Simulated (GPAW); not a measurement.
Two runs for the P K edge of atom 7 in Ag3PO4 (P-43n). Run A: GPAW, LDA, excited-electron core hole (neutral cell), 16-atom cell with 6.0 Å between holes, 5×5×5 k points, dipole transitions, Gaussian full width 0.9 eV up to 4 eV, rising linearly to 3.5 eV at 25 eV. Run B differs in one choice.

Energy from the lowest empty level; intensity scaled to a mean of 1 over the first 20 eV:

```csv
E (eV),A,B
-2.0,0.00,0.00
-1.5,0.00,0.00
-1.0,0.00,0.00
-0.5,0.01,0.01
0.0,0.05,0.05
0.5,0.12,0.13
1.0,0.20,0.17
1.5,0.39,0.32
2.0,0.58,0.50
2.5,0.65,0.55
3.0,1.43,0.82
3.5,3.74,2.28
4.0,4.90,3.72
4.5,3.56,4.01
5.0,1.83,3.07
5.5,1.20,1.80
6.0,1.00,1.30
6.5,0.84,1.13
7.0,0.61,0.84
7.5,0.48,0.59
8.0,0.49,0.51
8.5,0.56,0.54
9.0,0.61,0.59
9.5,0.58,0.62
10.0,0.52,0.60
10.5,0.47,0.55
11.0,0.45,0.51
11.5,0.51,0.53
12.0,0.61,0.61
12.5,0.67,0.69
13.0,0.68,0.72
13.5,0.66,0.70
14.0,0.66,0.68
14.5,0.72,0.71
15.0,0.81,0.79
15.5,0.89,0.87
16.0,0.92,0.92
16.5,0.92,0.93
17.0,0.90,0.92
17.5,0.91,0.92
18.0,0.97,0.96
18.5,1.05,1.02
19.0,1.11,1.09
19.5,1.13,1.13
20.0,1.08,1.10
20.5,0.97,1.02
21.0,0.85,0.91
21.5,0.72,0.79
22.0,0.63,0.69
22.5,0.55,0.61
23.0,0.50,0.56
23.5,0.47,0.52
24.0,0.44,0.49
24.5,0.42,0.47
25.0,0.40,0.45
25.5,0.38,0.44
26.0,0.37,0.42
26.5,0.35,0.41
27.0,0.34,0.39
27.5,0.33,0.38
28.0,0.31,0.36
28.5,0.30,0.35
29.0,0.30,0.34
29.5,0.31,0.34
30.0,0.32,0.34
30.5,0.34,0.36
31.0,0.37,0.39
31.5,0.40,0.42
32.0,0.43,0.45
```

Question: What was changed?
a) the broadening
b) the size of the supercell
c) the k mesh of the spectrum
d) the plane-wave cutoff

(d): run B changes the cutoff (eV) to 300. The scaled spectrum changes by 28 % r.m.s. A shift of +0.4 eV leaves 12 %. The highest intensity below 16 eV goes from 4.0 eV (4.90) to 4.4 eV (4.04). Other settings could leave a like mark; this is the one that was changed.

Run times and hardware (GPAW, LDA, Ag3PO4, 16 atoms, k-mesh 4×4×4), all on 4 MPI ranks of Intel Xeon Platinum 8488C (Sapphire Rapids), shared host:

| run | cutoff | spectrum's k-mesh | empty bands | core hole | wall time |
| --- | --- | --- | --- | --- | --- |
| SCF | 500 eV | – | – | – | 29 s |
| core-level spectrum | 500 eV | 5×5×5 | 133 | XCH | 73 s |
| core-level spectrum | 300 eV | 5×5×5 | 133 | XCH | 42 s |

[Banner, clock and machine lines of the logs are left out without a mark of their own.]

[Logs are printed without paths, hosts, clocks, repeated set-up lines and the standing remarks that a program may print on its own settings, such as how far it seeks lower states.]

[Hosts, paths, dates, database ids (printed as entryN), source tags and the programs' standing remarks are cut or masked in the printed files.]

[Lists of maxima count a maximum above −3 eV only where it reaches 4 % of the highest in the window and stands out from its surroundings by 2 % of it (1.5 % where it reaches 55 %); shoulders and weaker maxima are passed over, and of the rest the first, up to two pre-edge ones and the few strongest are named.]
